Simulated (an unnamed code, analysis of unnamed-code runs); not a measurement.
## V_S (site 2) in SrAl2S4 (Cccm): configuration coordinates and capture (+1/0)

How strongly does a change of charge at V_S (site 2) couple to the lattice of SrAl2S4 (Cccm)? We take a cell of 84 host atoms with 1 S taken out, with the states relaxed beforehand.

Main program and level: unnamed code; plane-wave PAW DFT, PBEsol; two charge states of a defect supercell on the line between their minima, with what follows for optical transitions and capture.

## Step 1: The starting structure

The cell holds 83 atoms: 12 Sr, 24 Al and 47 S. Its edges and angles: a = 15.733 Å, b = 11.937 Å, c = 10.415 Å, α = 90.0°, β = 90.0°, γ = 78.5°. It derives from SrAl2S4 (space group Cccm). Nearest the centre at fractional (0.500, 0.250, 0.835): Al21 at 2.09 Å, Al15 at 2.10 Å, Sr9 at 3.18 Å, Sr10 at 3.19 Å, S77 at 3.40 Å, S75 at 3.41 Å, S69 at 3.55 Å, S46 at 3.66 Å.

Screening for the image-charge correction: ε∞ = (5.15, 4.65, 4.64), ε0 = (9.32, 8.46, 7.92), from a response run on this crystal (DFPT, PBEsol) at that run's own cell.

The cell's shortest repeat is 10.4 Å.

Found beforehand by place-levels on the two relaxed states: the level (+1/0) lies 0.99 eV above the valence top of a gap of 3.80 eV (PBEsol).

## Step 2: Charge 0 at its own minimum

This point is the zero of the line: the relaxed structure of the state that holds the electron.

Input file cc1.q0.l0/input.yaml:

```yaml
crystal:
  lattice:
    - [11.83417126, 10.36681709, 0.0]
    - [-5.91708563, 10.36681709, 0.0]
    - [0.0, 0.0, 10.41477452]
  atoms:
    - { symbol: Sr, position: [0.16894277692, 0.33233125372, 0.24864414042] }
    - { symbol: Sr, position: [0.16679293513, 0.83272170564, 0.24982826251] }
    - { symbol: Sr, position: [0.49967717332, 0.00373303498, 0.24901888037] }
    - { symbol: Sr, position: [0.49955356884, 0.49747271379, 0.24898654022] }
[... 2 atom lines left out ...]
    - { symbol: Sr, position: [0.16708667233, 0.33245025449, 0.75123294385] }
[... 1 atom line left out ...]
    - { symbol: Sr, position: [0.50152065202, -0.00595843686, 0.74979898887] }
    - { symbol: Sr, position: [0.4976953853, 0.50720319952, 0.74980659786] }
    - { symbol: Sr, position: [0.83215353536, 0.16865267392, 0.75120577328] }
[... 3 atom lines left out ...]
    - { symbol: Al, position: [0.42277563488, 0.31660263535, -0.00747648356] }
    - { symbol: Al, position: [0.41289563202, 0.8266948479, 0.00022255161] }
    - { symbol: Al, position: [0.74643861907, 0.49258006409, -0.00111777345] }
    - { symbol: Al, position: [0.7426016073, 0.99678334141, -0.00264652085] }
    - { symbol: Al, position: [0.25278270403, 0.00850228187, -0.00105751348] }
    - { symbol: Al, position: [0.25660616425, 0.5043536592, -0.00258312933] }
    - { symbol: Al, position: [0.57646181147, 0.1845958777, -0.00749282436] }
    - { symbol: Al, position: [0.58636546616, 0.67444438226, 0.00021740435] }
[... 4 atom lines left out ...]
    - { symbol: Al, position: [0.41240073119, 0.32686786643, 0.50199979478] }
[... 2 atom lines left out ...]
    - { symbol: Al, position: [0.74494161151, 0.99338176419, 0.50334450072] }
[... 1 atom line left out ...]
    - { symbol: Al, position: [0.25427464849, 0.50787142276, 0.50335617878] }
    - { symbol: Al, position: [0.58681474485, 0.1744161379, 0.50197786495] }
[... 5 atom lines left out ...]
    - { symbol: S, position: [0.39330155929, 0.02283047297, -0.00264378359] }
    - { symbol: S, position: [0.39766600915, 0.51646573917, -0.00384802481] }
    - { symbol: S, position: [0.7210863075, 0.19212454113, -0.00381010636] }
[... 1 atom line left out ...]
    - { symbol: S, position: [0.27816281159, 0.30900506197, -0.00376415663] }
[... 1 atom line left out ...]
    - { symbol: S, position: [0.6059100039, 0.47831682808, -0.00266678819] }
    - { symbol: S, position: [0.60153939136, 0.98472607104, -0.00385231578] }
[... 2 atom lines left out ...]
    - { symbol: S, position: [0.2152081763, 0.19979340156, 0.50012541175] }
[... 1 atom line left out ...]
    - { symbol: S, position: [0.54883463073, 0.36584002233, 0.50668171662] }
    - { symbol: S, position: [0.54850192426, 0.86662144408, 0.49828983486] }
[... 4 atom lines left out ...]
    - { symbol: S, position: [0.45038305475, 0.13544126148, 0.50671108309] }
    - { symbol: S, position: [0.45074813073, 0.63446152934, 0.49826759866] }
    - { symbol: S, position: [0.78401167183, 0.30130006691, 0.50009407042] }
[... 9 atom lines left out ...]
    - { symbol: S, position: [0.49961646288, 0.25059425876, 0.17558297657] }
[... 5 atom lines left out ...]
    - { symbol: S, position: [0.33451055484, 0.41637329074, 0.66867054035] }
    - { symbol: S, position: [0.33311433176, 0.91610997037, 0.66414804944] }
    - { symbol: S, position: [0.66470023236, 0.08489387651, 0.66865846495] }
    - { symbol: S, position: [0.66614986322, 0.58494826319, 0.66414553997] }
[... 4 atom lines left out ...]
    - { symbol: S, position: [0.83196069711, 0.91846912977, 0.83519039437] }
  host:
    repeats: [1, 1, 1]
    atoms:
      - { symbol: Sr, position: [0.16666667, 0.33333333, 0.25] }
      - { symbol: Sr, position: [0.16666667, 0.83333333, 0.25] }
      # ... 82 more atoms of the perfect host
basis:
  ecutwfc: 420
  xc_grid: 2
hamiltonian:
  xc: pbesol
kpoints:
  mp_grid: { grid: [1, 1, 1] }
scf:
  occupations: { method: fermi_dirac, width: 0.01 }
  max_iter: 60
output:
  forces: true
  charged_corrections:
    epsilon: [5.15, 4.65, 4.64]
    static_epsilon: [9.32, 8.46, 7.92]
    defect_position: [0.5, 0.25, 0.834862]
  eigenvalues: true
checkpoint:
  read: "../q0.relax_smeared.run"
  write: "../cc1.q0.l0.run"
  compress: false
  write_wavefunctions: false
  write_every: 100000
```

Started as:

```bash
> dft run input.yaml --threads 4 --pin off --max-ram 7536MiB --backend cpu --events-out ev --progress --plain --runs-dir out
```

Numbers of over 12 decimals in the logs are rounded to 6 here.

Output:

```text
[... repeated set-up lines and file paths are left out, and long positions are rounded to six places ...]
Engine: dft, x86_64-unknown-linux-gnu
Pseudopotentials: kind: paw
Pseudopotential: Sr, paw, valence charge 10, recommended cutoff 420 eV (normal), Sr.paw
Pseudopotential: Al, paw, valence charge 3, recommended cutoff 420 eV (normal), Al.paw
Pseudopotential: S, paw, valence charge 6, recommended cutoff 420 eV (normal), S.paw
Functional definition: PBEsol
  exchange = pbesol_x
  correlation = pbesol_c
Crystal: 83 atoms, lattice volume = 1916.569 Å³
Basis set: ecut = 420 eV, 37457 PW (Γ), exchange–correlation on 216×160×144 points (8 copies of the dense FFT grid, shifted against one another)
Bands: 320, of which v1, the nominal top of the filled ones, is band 237 counted from 1 (236 counted from 0)
Symmetry: 1 space group operations
Space group: P1 (ITA 1), of the structure as read, at distance tolerance 1.2e-4 Å
k-points: 1
Non-local potential: Sr, projectors of the file, l = 0: 3, l = 1: 2, l = 2: 2
Non-local potential: Al, projectors of the file, l = 0: 2, l = 1: 2, l = 2: 1
Non-local potential: S, projectors of the file, l = 0: 2, l = 1: 2, l = 2: 2
PAW form: soft (Blöchl's): semilocal exchange-correlation on the pseudo side does not see the compensation charge
PAW frozen core: Sr, regenerated for the run's functional, and the local potential with it (the file was generated under x = pbe(κ = 0.804, μ = 0.219515), c = pbe(β = 0.066725))
PAW frozen core: Al, regenerated for the run's functional, and the local potential with it (the file was generated under x = pbe(κ = 0.804, μ = 0.219515), c = pbe(β = 0.066725))
PAW frozen core: S, regenerated for the run's functional, and the local potential with it (the file was generated under x = pbe(κ = 0.804, μ = 0.219515), c = pbe(β = 0.066725))
PAW one-centre angular grid: Sr, 110 points (default); XC on 64 Gauss nodes
PAW one-centre angular grid: Al, 110 points (default); XC on 64 Gauss nodes
PAW one-centre angular grid: S, 110 points (default); XC on 64 Gauss nodes
Initial density: read from a saved state, or passed on in memory by an earlier SCF of this step, an earlier step, the calling program or the single point that the run made first
Initial wavefunctions: those read from a saved state, or passed on in memory by an earlier step or the calling program
Functional: x = pbesol(κ = 0.804, μ = 0.123457), c = pbesol(β = 0.046)
SCF iter   1: F=—  HF=-96205.306894 eV  |F-HF|=—  |Δ(HF+E_count)|=         —  Δρ=1.42e-6  dr2=6.93e-8  ethr=4.63e-11  ⟨swp⟩=6.0  Hψ=780  notcnv=0
preconditioner: auto → Resta (q_TF=auto, 2.162 Å⁻¹)  ε∞=3.5  [insulator: Δε(μ)=2.753 eV  Ē_g=11.331 eV  σ=0.010 eV  W_gap=1.00  n_scr=328 (ndim 8)  ℏωp=18.0 eV  f_vac=0.036  D(μ)=0.00/eV (n_scr^D=0)  ε∞_Penn≈3.5]
SCF iter   2: F=-96205.306894 eV  HF=-96205.306894 eV  |F-HF|=1.31e-8  |Δ(HF+E_count)|=   8.70e-9  Δρ=7.68e-7  dr2=1.85e-8  ethr=1.46e-11  ⟨swp⟩=4.0  Hψ=787  notcnv=0
SCF 1 converged in 2 iterations: F = -96205.306894 eV  dr2 = 1.85e-8
  greatest PAW one-centre occupation: 0.986 electrons in one spin orbital (limit 2), on the Sr atom at site 9 (counted from 0), in its partial waves of l = 0
SCF converged after 2 iterations
Free energy (F): -96205.306894 eV
Harris-Foulkes:  -96205.306894 eV  (|F-HF|=1.31e-8)
Internal energy: -96205.306894 eV  (E = F + TS)
E sigma→0 (E₀):  -96205.306894 eV
Fermi energy:    6.626150 eV
--- Per-component energies (eV) ---
  E_band       = -1509.126443
  E_kinetic    = 8565.281362
  E_local      = -15577.335969  (includes V_loc(G=0)·N_el)
  E_nonlocal   = 4023.715025
  E_hartree    = 4542.806916
  E_xc         = -7553.332813
  E_vxc        = -6783.548283  (∫ρ·V_xc dr)
  E_paw        = -70106.497955  (= ΣΔE_a)
  E_vpaw       = -822.851860  (= ΣTr[D̂ρ^β])
  E_aug_tail   = 0.000000  (compensation charges beyond the density's cutoff)
  E_ewald      = -20104.926583
  E_core_change = 4.983123  (= ΣΔE_core)
  E_smearing   = -0.000000  (= −TS)
  E_closure    = 0.000000  (closes the sum)
  Σ components = -96205.306894   (vs F -96205.306894, Δ=0.00e0)
--- Forces (eV/Å), atoms counted from 1 ---
  atom   1  Sr    -0.00220413    -0.00120615     0.00142673
  atom   2  Sr    -0.00016026     0.00055804    -0.00067624
  [... 6 atoms left out ...]
  atom   9  Sr     0.00150843    -0.00449482    -0.00090421
  atom  10  Sr    -0.00094646     0.00271372    -0.00019698
  [... 4 atoms left out ...]
  atom  15  Al     0.00932256    -0.00158182     0.00125113
  [... 5 atoms left out ...]
  atom  21  Al    -0.00939428     0.00070386     0.00184567
  [... 11 atoms left out ...]
  atom  33  Al     0.00160119     0.00083341    -0.00045506
  [... 6 atoms left out ...]
  atom  40  S      0.00005346    -0.00130761    -0.00006518
  [... 5 atoms left out ...]
  atom  46  S     -0.00047333     0.00079998    -0.00042882
  [... 22 atoms left out ...]
  atom  69  S      0.00027736     0.00026524    -0.00110613
  [... 5 atoms left out ...]
  atom  75  S      0.00127168    -0.00050658     0.00046793
  [... 1 atom left out ...]
  atom  77  S     -0.00049718    -0.00025428    -0.00069591
  [... 6 atoms left out ...]
  max |Σ_I F_I| component: 2.27e-5 eV/Å
--- Band table (eV) ---
  k-point 0: bands = ["-29.2640", "-29.2635", "-29.1831", "-29.1821", [... 312 left out ...] "10.6305", "10.6449", "10.6527", "10.6854"]
```

It took 4.5 s on 4 threads of Intel Xeon 6975P-C (Granite Rapids), shared host; peak memory 2 GiB; 16 s of CPU time.

## Step 3: Single points along the line

The two minima differ in many coordinates; the straight line between them reduces these to one, along which both energy curves can be drawn. Points beyond both ends test how harmonic the wells are.

Structures on the straight line R(λ) = R₀ + λ (R₁ − R₀), with the centre of mass held: λ = 0 is the minimum of charge 0, λ = 1 that of charge +1. Each run starts from a saved state.

One of them, charge +1, moment 1, at λ = -0.6:

cc1.qp1_M1.lm0.6/input.yaml differs from cc1.q0.l0/input.yaml in the positions (at λ = -0.6) and in:

```yaml
total_charge: 1
magnetization:
  spin_polarized: true
  initial_magnetization: 1
  spin_locking: { lock_magnetization: hard }
output:
  forces: true
  charged_corrections:
    epsilon: [5.15, 4.65, 4.64]
    static_epsilon: [9.32, 8.46, 7.92]
    defect_position: [0.5, 0.25, 0.834862]
checkpoint:
  read: "../qp1_M1.relax_smeared.run"
  write: "../cc1.qp1_M1.lm0.6.run"
  compress: false
  write_wavefunctions: false
  write_every: 100000
```

Output:

```text
[...]
Warning: checkpoint.read: the run can stay near the saved state's solution: 83 site(s) moved relative to the saved geometry (max |Δs| = 3.433e-2 fractional); [...]
[...]
Crystal: 83 atoms, lattice volume = 1916.569 Å³
Basis set: ecut = 420 eV, 37457 PW (Γ), exchange–correlation on 216×160×144 points (8 copies of the dense FFT grid, shifted against one another)
[...]
E_corr1          = +0.330804  (monopole, q²α_M/2ε̄L, of the cell on which ε is isotropic)
  F Makov-Payne    = n/a  (the rows are of the electrons' constant alone; dft place-levels tells what screens the charge)
  no potential alignment in this run, which stands beside a crystal: run the host's input off dft write-host-input, and read the two finished runs by dft place-levels (neither reads a slab, a wire or a sheet, whose cell leaves a vacuum)
--- Band table (eV) ---
[...]
[key lines of the parts left out:]
SCF converged after 15 iterations
Magnetization: 1.0000 μB (237.0000 up, 236.0000 down)
Free energy (F): -96209.393575 eV
Fermi energy:    4.361435 (↑ 5.885780, ↓ 4.360118) eV
```

Wall time 25 s (4 threads); peak memory 3.4 GiB; 95 s of CPU time.

One of them, charge 0, at λ = -0.6:

The input cc1.q0.lm0.6/input.yaml has the atoms of cc1.qp1_M1.lm0.6/input.yaml; these sections differ:

```yaml
checkpoint:
  read: "../q0.relax_smeared.run"
  write: "../cc1.q0.lm0.6.run"
  compress: false
  write_wavefunctions: false
  write_every: 100000
```

Left out against it: total_charge and magnetization.

Output:

```text
[...]
Crystal: 83 atoms, lattice volume = 1916.569 Å³
Basis set: ecut = 420 eV, 37457 PW (Γ), exchange–correlation on 216×160×144 points (8 copies of the dense FFT grid, shifted against one another)
Bands: 320, of which v1, the nominal top of the filled ones, is band 237 counted from 1 (236 counted from 0)
Symmetry: 1 space group operations
[...]
k-points: 1
[...]
atom  41  S     -0.32498411    -0.04979562    -0.11913583
  [... 4 atoms left out ...]
  atom  46  S     -0.32016819     0.06360359    -0.12664493
  [... 22 atoms left out ...]
  atom  69  S      0.00079949     0.00005042    -0.86955409
  [... 5 atoms left out ...]
  atom  75  S      0.12026005     0.01733860     0.07368644
  [... 1 atom left out ...]
  atom  77  S     -0.11903068    -0.01899688     0.07199152
  [... 6 atoms left out ...]
  max |Σ_I F_I| component: 3.10e-5 eV/Å
--- Band table (eV) ---
[...]
[key lines of the parts left out:]
SCF converged after 8 iterations
Free energy (F): -96204.979490 eV
Fermi energy:    6.116516 eV
```

Wall time 9.7 s (4 threads); peak memory 2.1 GiB.

Energies over each state's lowest point (eV):

```tsv
λ	Q (amu½ Å)	charge +1, moment 1	charge 0
-0.6	-1.767	1.4173 *	0.3274
-0.3	-0.883	0.9812 *	0.0771
0	0.000	0.5840	0.0000
0.33	0.972	0.2546	0.0835
0.67	1.973	0.0592	0.3231
1	2.944	0.0000	0.6768
1.3	3.828	0.0459	1.0802
1.6	4.711	0.1745	1.5423
```

A star marks a point that may lie on another electronic state: levels at the Fermi energy are partly filled, the spin density has changed much against the state's minimum, or the energy drops under the curve of the other points.

The 16 points took 3.7 min together, 9.8 s each at the median.

On a common scale the upper curve is charge +1 with an electron at the conduction bottom, so its minimum is set 2.81 eV (gap less level) over that of charge 0.

## Step 4: Configuration-coordinate diagram

Each curve is fitted by a parabola E = ½ Ω² Q² through its own minimum; ħΩ is the phonon energy of the one effective mode and S = relaxation energy / ħΩ its Huang–Rhys factor.

Starred points are left out of the fits.

ΔQ = 2.944 amu½ Å, ΔR = 0.480 Å, so the mode's mass is 37.7 amu. Point groups read at 0.1 Å tolerance: 2 (lower state), 2 (upper state).

```tsv
state	ħΩ (meV)	relaxation energy (eV)	S	largest miss of the parabola (meV)
charge +1, moment 1	23.5	0.584	24.88	31.2
charge 0	24.6	0.677	27.56	102.3
```

The fit is rough: for the upper state it misses by up to 31 meV, the two points next to the minimum give ħΩ = 23 meV, and relaxation energy and ΔQ alone give 24 meV; for the lower state it misses by up to 102 meV, the two points next to the minimum give ħΩ = 28 meV, and relaxation energy and ΔQ alone give 26 meV.

Move from the lower to the upper state's minimum by atom:

```tsv
atom	x (Å)	y (Å)	z (Å)	size
Al15	-0.177	-0.016	0.224	0.286
Al21	0.178	0.014	0.223	0.286
Sr3	0.030	-0.076	0.039	0.091
Sr4	-0.029	0.076	0.039	0.090
Sr9	0.035	-0.040	-0.039	0.066
Sr10	-0.035	0.039	-0.039	0.065
S43	-0.051	-0.031	0.023	0.064
S41	0.050	0.030	0.023	0.063
Sr1	-0.055	-0.019	0.022	0.062
Sr5	0.054	0.019	0.023	0.062
Al18	0.056	0.003	-0.004	0.056
Al20	-0.056	-0.003	-0.005	0.056
```

## Step 5: Vertical changes of charge, corrected

In an optical transition the ions can't follow, so only the electrons screen the change of charge; place-levels corrects the end points with that in mind.

Input file cc1.vertical.yaml:

```yaml
host:
  run: host.point.run
  levels_from: { run: edges.point.run }
states: [qp1_M1.point.run, q0.point.run]
geometry_from:
  qp1_M1.point.run: qp1_M1.relax_smeared.run
  q0.point.run: q0.relax_smeared.run
  host.point.run: host.relax.run
  cc1.qp1_M1.l1.run: qp1_M1.relax_smeared.run
  cc1.q0.l0.run: q0.relax_smeared.run
chemical_potentials:
  S:
    energy: -884.879081
    dataset: "<sha256 of the dataset>"
epsilon: [5.15, 4.65, 4.64]
static_epsilon: [9.32, 8.46, 7.92]
vertical:
  - { from: cc1.qp1_M1.l1.run, to: cc1.q0.l1.run, alignment: { sites: { defect_position: [0.5, 0.25, 0.834862] } } }
  - { from: cc1.q0.l0.run, to: cc1.qp1_M1.l0.run, alignment: { sites: { defect_position: [0.5, 0.25, 0.834862] } } }
```

Started as:

```bash
> dft place-levels cc1.vertical.yaml -- --threads 4 --pin off --max-ram 7536MiB
```

Output:

```text
[...]
(+1/0) 0.993 eV above the valence edge, 2.808 eV under the conduction edge
formation energy of charge +1: +2.366 eV with the Fermi level at the valence edge
formation energy of charge 0: +3.360 eV with the Fermi level at the valence edge
vertical +1 to 0: -1.978 eV against the conduction edge, +1.823 eV against the valence edge
  from vertical[0].from (cc1.qp1_M1.l1.run) to vertical[0].to (cc1.q0.l1.run): correction +0.084 eV (with +0.014 eV of the moments' energy among images, +0.000 omitted), at epsilon [5.15, 4.65, 4.64], the first's at [9.32, 8.46, 7.92]; [...]
  one-particle level at charge +1: +1.291 eV over the valence edge, correction -0.263 eV
  of that level: its mesh has one k-point along a cell vector, or a list of points, so that it can be tenths of an eV off: output.eigenstates.nscf_kmesh removes part of the error, and two divisions an axis in kpoints.mp_grid remove most of it
  one-particle level at charge 0: +2.442 eV over the valence edge, correction +0.432 eV
[...]
charge 0: +0.000 eV for its dipole among its images, +0.000 omitted
  of states[0] (qp1_M1.point.run): how wide its charge is, is not read beside other atoms or cores, and a band state would take no correction. [...]
  of states[1] (q0.point.run): its only k-point is the zone centre, where a defect's energies can be off by tenths of an eV or more: see "From the zone centre to a mesh" in the quickstart; [...]
  of vertical[0].from (cc1.qp1_M1.l1.run): its only k-point is the zone centre, where a defect's energies can be off by tenths of an eV or more: see "From the zone centre to a mesh" in the quickstart
  of vertical[0].to (cc1.q0.l1.run): its only k-point is the zone centre, where a defect's energies can be off by tenths of an eV or more: see "From the zone centre to a mesh" in the quickstart
  of vertical[1].from (cc1.q0.l0.run): its only k-point is the zone centre, where a defect's energies can be off by tenths of an eV or more: see "From the zone centre to a mesh" in the quickstart; [...]
  of vertical[1].to (cc1.qp1_M1.l0.run): its only k-point is the zone centre, where a defect's energies can be off by tenths of an eV or more: see "From the zone centre to a mesh" in the quickstart
```

It took 0.26 s on 4 threads.

Vertical changes of charge, corrected (eV). The first two columns give the cost with the electron taken from or given to that edge; the vertical level is the first column, with its sign turned where an electron leaves. One-particle levels count from the valence top, with their correction in brackets; a star marks one that the program finds not clear of the host's bands.

```tsv
charges	cost, electron at the valence top	cost, electron at the conduction bottom	correction	one-particle level, first charge	second charge
+1 to 0	1.82	-1.98	0.08	1.29 (-0.26)	2.44 (+0.43)
0 to +1	-0.24	3.56	0.23	0.92 (+0.11)	-0.35 (-0.58) *
```

(Continued in part 2 of 2.)

[Logs are printed without paths, hosts, clocks, repeated set-up lines and the standing remarks that a program may print on its own settings, such as how far it seeks lower states.]

[Hosts, paths, dates, database ids (printed as entryN), source tags and the programs' standing remarks are cut or masked in the printed files.]

[For some hosts the program warned that the k-mesh of the response run may be too coarse for force constants and the static dielectric constant; such warnings are not shown here.]
